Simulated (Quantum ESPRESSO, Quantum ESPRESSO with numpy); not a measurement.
# What limits the mobility in KBr

Aim: how strongly do carriers in KBr couple to the lattice, and what mobility can be expected? The cell was relaxed beforehand at this level; its volume lies 11.4 % under that of the starting entry.

Program: Quantum ESPRESSO 7.5. Level of theory: DFT LDA, scalar-relativistic, plane waves, GBRV ultrasoft pseudopotentials. Results are calculated unless marked as measured.

### 1. The starting structure

It takes space group Fm-3m (No. 225, cubic). Conventional cell: a = 6.340 Å, b = 6.340 Å, c = 6.340 Å, α = 90.00°, β = 90.00°, γ = 90.00°. Nearest to K lie 6 Br at 3.17 Å. Br has 6 K at 3.17 Å nearest. Farther neighbours and most contacts between anions are not listed.

### 2. Ground state

The self-consistent density of the unstrained cell, on which its band runs build.

The input, scf.in:

```
&CONTROL
  calculation = 'scf'
  prefix      = 'x'
  outdir      = './tmp'
  pseudo_dir  = './pseudo'
  tprnfor     = .true.
  tstress     = .true.
/
&SYSTEM
  ibrav       = 0
  nat         = 2
  ntyp        = 2
  ecutwfc     = 40.0
  ecutrho     = 240.0
  occupations = 'fixed'
  nbnd        = 10
/
&ELECTRONS
  conv_thr         = 1.0d-12
  mixing_beta      = 0.7
  electron_maxstep = 100
/
ATOMIC_SPECIES
 K      39.0983  K.upf
 Br     79.9040  Br.upf
CELL_PARAMETERS angstrom
     0.000000000    3.169916673    3.169916673
     3.169916673    0.000000000    3.169916673
     3.169916673    3.169916673    0.000000000
ATOMIC_POSITIONS crystal
 K      0.000000000   0.000000000   0.000000000
 Br     0.500000000   0.500000000   0.500000000
K_POINTS automatic
 6 6 6 0 0 0
```

Run with:

```
$ OMP_NUM_THREADS=1 mpirun -n 4 pw.x -nk 4 -in scf.in > scf.out
```

The program printed:

```text
Program PWSCF v.7.5

     This program is part of the open-source Quantum ESPRESSO suite
     for quantum simulation of materials; please cite
         "P. Giannozzi et al., J. Phys.:Condens. Matter 21 395502 (2009);
         "P. Giannozzi et al., J. Phys.:Condens. Matter 29 465901 (2017);
         "P. Giannozzi et al., J. Chem. Phys. 152 154105 (2020);
     in publications or presentations arising from this work. More details at

     Message from routine setup:
[...]
Total force =     0.000000     Total SCF correction =     0.000000

     Computing stress (Cartesian axis) and pressure

          total   stress  (Ry/bohr**3)                   (kbar)     P=       -3.54
  -0.00002406   0.00000000   0.00000000           -3.54        0.00        0.00
   0.00000000  -0.00002406   0.00000000            0.00       -3.54        0.00
   0.00000000   0.00000000  -0.00002406            0.00        0.00       -3.54

     Writing all to output data dir ./tmp/x.save/ :
     XML data file, charge density, pseudopotentials, collected wavefunctions

   JOB DONE.
[key lines of the parts left out:]
!    total energy              =    -103.78046106 Ry
convergence has been achieved in  13 iterations
```

It took 5 s on 4 MPI ranks of Arm Neoverse V1, shared host; peak memory 0.08 GiB; 20 s of CPU time.

Numbers from this step:

```yaml
free_energy: -1412.0051 eV
energy_per_atom: -706.0026 eV
volume_per_atom: 31.85 Å³
pressure: -0.3540 GPa
gap_on_the_ground_state_mesh: 4.363 eV
```

At this level the gap is 4.36 eV on the k-mesh of the self-consistent run, which can miss the band edges.

### 3. Effective masses

The curvature is taken from levels at small steps around each extremum, in 13 directions and at two step lengths.

The input, bands.in:

```
&CONTROL
  verbosity = 'high'
  calculation = 'bands'
  prefix      = 'x'
  outdir      = './tmp'
  pseudo_dir  = './pseudo'
/
&SYSTEM
  nbnd = 16
  ibrav       = 0
  nat         = 2
  ntyp        = 2
  ecutwfc     = 40.0
  ecutrho     = 240.0
  occupations = 'fixed'
/
&ELECTRONS
  diago_full_acc = .true.
  diago_thr_init = 1.0d-9
  conv_thr         = 1.0d-12
  mixing_beta      = 0.7
  electron_maxstep = 100
/
ATOMIC_SPECIES
 K      39.0983  K.upf
 Br     79.9040  Br.upf
CELL_PARAMETERS angstrom
     0.000000000    3.169916673    3.169916673
     3.169916673    0.000000000    3.169916673
     3.169916673    3.169916673    0.000000000
ATOMIC_POSITIONS crystal
 K      0.000000000   0.000000000   0.000000000
 Br     0.500000000   0.500000000   0.500000000
K_POINTS crystal
 106
   0.000000000  0.000000000  0.000000000 1
   0.000000000  0.004036063  0.004036063 1
   0.004036063  0.000000000  0.004036063 1
   0.004036063  0.004036063  0.000000000 1
   0.002853928  0.002853928  0.005707855 1
  -0.002853928  0.002853928  0.000000000 1
   0.002853928  0.005707855  0.002853928 1
  -0.002853928  0.000000000  0.002853928 1
      [... 98 more points cut here ...]
```

Run with:

```
$ OMP_NUM_THREADS=1 mpirun -n 4 pw.x -nk 4 -in bands.in > bands.out
```

The program printed:

```text
[banner, memory and clock lines left out]
Program PWSCF v.7.5

     Atomic positions and unit cell read from directory:
     ./tmp/x.save/

     Message from routine setup:
     using ibrav=0 with symmetry is DISCOURAGED, use correct ibrav instead

     G-vector sticks info

     bravais-lattice index     =            0
     lattice parameter (alat)  =       8.4715  a.u.
     unit-cell volume          =     429.9027 (a.u.)^3
     number of atoms/cell      =            2
     number of atomic types    =            2
     number of electrons       =        16.00
[...]
k = 0.0057 0.0000-0.0000 (  1837 PWs)   bands (ev):

   -25.5347 -10.8292  -9.2126  -9.2126  -9.2125   1.7004   1.7008   1.7008
[...]
k = 0.0000 0.0057-0.0000 (  1837 PWs)   bands (ev):

[...]
k =-0.0000 0.0000 0.0057 (  1837 PWs)   bands (ev):

[...]
[... levels at further points cut ...]
          k = 0.0124-0.0124-0.0124 (  1837 PWs)   bands (ev):

   -25.5347 -10.8298  -9.2126  -9.2126  -9.2115   1.6942   1.6993   1.6993
     6.0742   9.0495   9.0567   9.0567  10.0198  10.0198  13.1956  17.3561

     XML data file, pseudopotentials, collected wavefunctions
```

Wall time 20 s (4 MPI ranks); peak memory 0.08 GiB.

Numbers from this step:

| Item | Value |
| --- | --- |
| gap | 4.363 eV |
| least direct gap at the extrema | 4.363 eV |

Principal masses from central differences at 0.008 and 0.03 1/Å; none where several bands meet, where no mass tensor could be fitted or where the gap at the point is too small for a parabola; 0.04 and 0.08 1/Å away from Γ, extrapolated to zero step, since the plane-wave count jumps with k. Band extrema:

```
      band  point  k1  k2  k3  valleys in the zone  degeneracy  E - E_VBM (eV)  direct gap there (eV)  m1 (m_e)  m2 (m_e)  m3 (m_e)  DOS mass of one valley (m_e)  conductivity mass (m_e)  non-parabolicity (1/eV)
conduction      Γ   0   0   0                    1           1           4.363                  4.363      0.34      0.34      0.34                          0.34                     0.34                        -
   valence      Γ   0   0   0                    1           3               0                  4.363         -         -         -                             -                        -                        -
```

The refined gap is 4.363 eV, within a few meV of the value on the ground-state mesh. The valence top is threefold here, which spin–orbit coupling would split.

### 4. Deformation potentials

Levels of different cells share no zero. Differences between bands need none; single edges are taken against the potential at the nuclei and a deep semicore band.

This step: DFT LDA, scalar-relativistic, plane waves, GBRV ultrasoft pseudopotentials (Quantum ESPRESSO with numpy post-processing).

Numbers from this step:

```yaml
bulk_modulus: 21.4 GPa
conduction_volume_potential: -1.353 eV, from the deepest semicore band
valence_volume_potential: 1.673 eV, from the deepest semicore band
c11: 53.8 GPa
c12: 4.7 GPa
c44: 4.9 GPa
shear_deformation_potential_b: -0.376 eV (Bir-Pikus, valence band at Γ)
shear_deformation_potential_d: -1.418 eV (Bir-Pikus, valence band at Γ)
effective_acoustic_potentials: 1.35, 2.49 eV, electrons and holes, as the scattering model takes them: the volume part, with a shear part where a uniaxial potential or b and d were obtained; below cubic symmetry the r.m.s. over the strain directions that were run, each counted once
volume_deformation_potential_of_the_gap: -3.027 eV, dE_gap/dlnV
pressure_coefficient_of_the_gap: 141.1 meV/GPa
```

Central differences at +-0.01; hydro per unit volume strain; trig: xy = yz = xz; mean over a degenerate set; potential at the nuclei: smooth potential under a Gaussian of 0.2 Å, mean over atoms; neither reference gives absolute potentials. Deformation, by row:

```
strain        band  point  kx (Å⁻¹)  ky (Å⁻¹)  kz (Å⁻¹)  dE/d(strain), from the electrostatic potential at the nuclei (eV)  the same from the deepest semicore band (eV)  lowest branch less the mean (eV)  highest branch less the mean (eV)
 hydro  conduction      Γ         0         0         0                                                             -2.163                                        -1.353                                 -                                  -
 hydro     valence      Γ         0         0         0                                                              0.864                                         1.673                                 0                                  0
    zz  conduction      Γ         0         0         0                                                             -2.155                                        -1.349                                 -                                  -
    zz     valence      Γ         0         0         0                                                              0.865                                         1.671                            -0.752                              0.376
  trig  conduction      Γ         0         0         0                                                              -0.02                                        -0.017                                 -                                  -
  trig     valence      Γ         0         0         0                                                              0.007                                          0.01                            -4.913                              2.457
```

One per cent more volume, by uniform scaling, moves the gap of 4.36 eV by -30 meV.

### 5. Linear response at Γ

Polar scattering is set by the two dielectric constants and the longitudinal optical modes, which linear response at the zone centre gives.

This step: DFT LDA, scalar-relativistic, plane waves, GBRV ultrasoft pseudopotentials (Quantum ESPRESSO 7.5).

The input, ph.in:

```
phonons
&INPUTPH
  prefix = 'x'
  outdir = './tmp'
  fildyn = 'g.dyn'
  tr2_ph = 1.0d-16
  epsil  = .true.
/
0.000000000 0.000000000 0.000000000
```

scf.in is that of step 2.

Run with:

```
$ OMP_NUM_THREADS=1 mpirun -n 4 ph.x -nk 4 -in ph.in > ph.out
```

The program printed:

```text
[banner, memory and clock lines left out]
Program PHONON v.7.5

     ./tmp/x.save/

     IMPORTANT: XC functional enforced from input :
     Exchange-correlation= PZ
                           (   1   1   0   0   0   0   0)
     Any further DFT definition will be discarded
     Please, verify this is what you really want

     G-vector sticks info

     Check: negative core charge=   -0.000001
     Reading collected, re-writing distributed wavefunctions in ./tmp/

     Number and degeneracy of irreps per q-point
       N         xq(1)         xq(2)         xq(3)   N irreps
[...]
freq (    1) =      -0.093833 [THz] =      -3.129921 [cm-1]
     freq (    2) =      -0.093833 [THz] =      -3.129921 [cm-1]
     freq (    3) =      -0.093833 [THz] =      -3.129921 [cm-1]
     freq (    4) =       4.030960 [THz] =     134.458338 [cm-1]
     freq (    5) =       4.030960 [THz] =     134.458338 [cm-1]
     freq (    6) =       4.030960 [THz] =     134.458338 [cm-1]
 **************************************************************************

     Mode symmetry, O_h (m-3m)  point group:

     freq (   1-   3) =         -3.1  [cm-1]   --> T_1u G_15  G_4- I
     freq (   4-   6) =        134.5  [cm-1]   --> T_1u G_15  G_4- I
```

It took 57 s on 4 MPI ranks; peak memory 0.31 GiB.

Numbers from this step:

* Γ frequencies: -3.13, -3.13, -3.13, 134.5, 134.5, 134.5 cm⁻¹ (negative: imaginary), no sum rule, no LO-TO term
* Γ symmetry: T_1u G_15 G_4- I, T_1u G_15 G_4- I, T_1u G_15 G_4- I, T_1u G_15 G_4- I, T_1u G_15 G_4- I, T_1u G_15 G_4- I

ε∞:

```
2.78 0.00 0.00
0.00 2.78 0.00
0.00 0.00 2.78
```

Born charge (rows field, columns displacement), before the sum rule (e), principal values of the symmetric part by kind of site:

```
atom  atoms with these values    low  middle   high   mean
  K1                        1   1.09    1.09   1.09   1.09
 Br2                        1  -1.10   -1.10  -1.10  -1.10
```

In full for Br2:

```
-1.10  0.00  0.00
 0.00 -1.10  0.00
 0.00  0.00 -1.10
```

Normalised displacements of the dynamical-matrix file; no sum rule. The modes at Γ (shares of kinetic energy by element, %):

```
mode  frequency (cm⁻¹)          symmetry  K %  Br %
   1              -3.1  T_1u G_15 G_4- I   33    67
   2              -3.1  T_1u G_15 G_4- I   33    67
   3              -3.1  T_1u G_15 G_4- I   33    67
   4             134.5  T_1u G_15 G_4- I   67    33
   5             134.5  T_1u G_15 G_4- I   67    33
   6             134.5  T_1u G_15 G_4- I   67    33
```

Displacements in mode 5 (134.5 cm⁻¹), the largest set to 1:
```
K1   0.38  1.00  0.25
Br2 -0.19 -0.49 -0.12
```

The ε∞ is isotropic, 2.78. Mean Born charge (rows field, columns displacement), before the sum rule: K1 1.09, Br2 -1.10 e.

### 6. dynmat.x

The dynamical matrix is diagonalised with the sum rule, and the modes' dipoles give the ionic part of the static constant.

The input, dynmat.in:

```
&INPUT
  fildyn = 'g.dyn'
  asr    = 'simple'
  fileig = 'dynmat.eig'
  lperm  = .true.
/
```

Run with:

```
$ dynmat.x -in dynmat.in > dynmat.out
```

The program printed:

```text
[banner, memory and clock lines left out]
Program DYNMAT v.7.5

     Reading Dynamical Matrix from file g.dyn
     ...Force constants read
     ...epsilon and Z* read
     A direction for q was not specified:TO-LO splitting will be absent

     Polarizability (A^3 units)
     multiply by 0.627765 for Clausius-Mossotti correction
         9.017875   -0.000000   -0.000000
        -0.000000    9.017875    0.000000
         0.000000   -0.000000    9.017875

     IR activities are in (D/A)^2/amu units

# mode   [cm-1]    [THz]      IR
    1     -0.00   -0.0000    0.0000
    2      0.00    0.0000    0.0000
    3      0.00    0.0000    0.0000
    4    134.51    4.0326    1.0477
    5    134.51    4.0326    1.0477
    6    134.51    4.0326    1.0477

Electronic dielectric permittivity tensor (relative, adimensional)
[...]
... with zone-center polar mode contributions
[...]
-0.000000    4.717533   -0.000000
        -0.000000   -0.000000    4.717533
```

Wall time 0.45 s (1 thread); peak memory 0.31 GiB.

This step gave:

- frequencies: 0, 0, 0, 134.5, 134.5, 134.5 cm⁻¹

Unit eigenvectors of the mass-weighted matrix after the sum rule; no LO-TO term. Modes at Γ, with each element's share of the kinetic energy:

```
mode  frequency (cm⁻¹)          symmetry  K %  Br %
   1               0.0  T_1u G_15 G_4- I   33    67
   2               0.0  T_1u G_15 G_4- I   33    67
   3               0.0  T_1u G_15 G_4- I   33    67
   4             134.5  T_1u G_15 G_4- I   67    33
   5             134.5  T_1u G_15 G_4- I   67    33
   6             134.5  T_1u G_15 G_4- I   67    33
```

Each mode apart, no LO-TO term. Lines of the infrared spectrum (strongest = 100):

```
position (cm⁻¹)  lines merged             label  IR intensity, relative
            135             3  T_1u G_15 G_4- I                     100
```

ε₀ (ions relaxed, fixed cell):

```
4.72 0.00 0.00
0.00 4.72 0.00
0.00 0.00 4.72
```

The highest mode in this list at Γ, 134.5 cm⁻¹, has its largest share on K (67 % of the kinetic energy). The strongest infrared line lies at 135 cm⁻¹ (T_1u G_15 G_4- I).

(Continued in part 2 of 2.)

[Launcher and loader lines and one remark on files are left out of these logs.]

[Logs are printed without paths, hosts, clocks, repeated set-up lines and the standing remarks that a program may print on its own settings, such as how far it seeks lower states.]

[Hosts, paths, dates, database ids (printed as entryN), source tags and the programs' standing remarks are cut or masked in the printed files.]
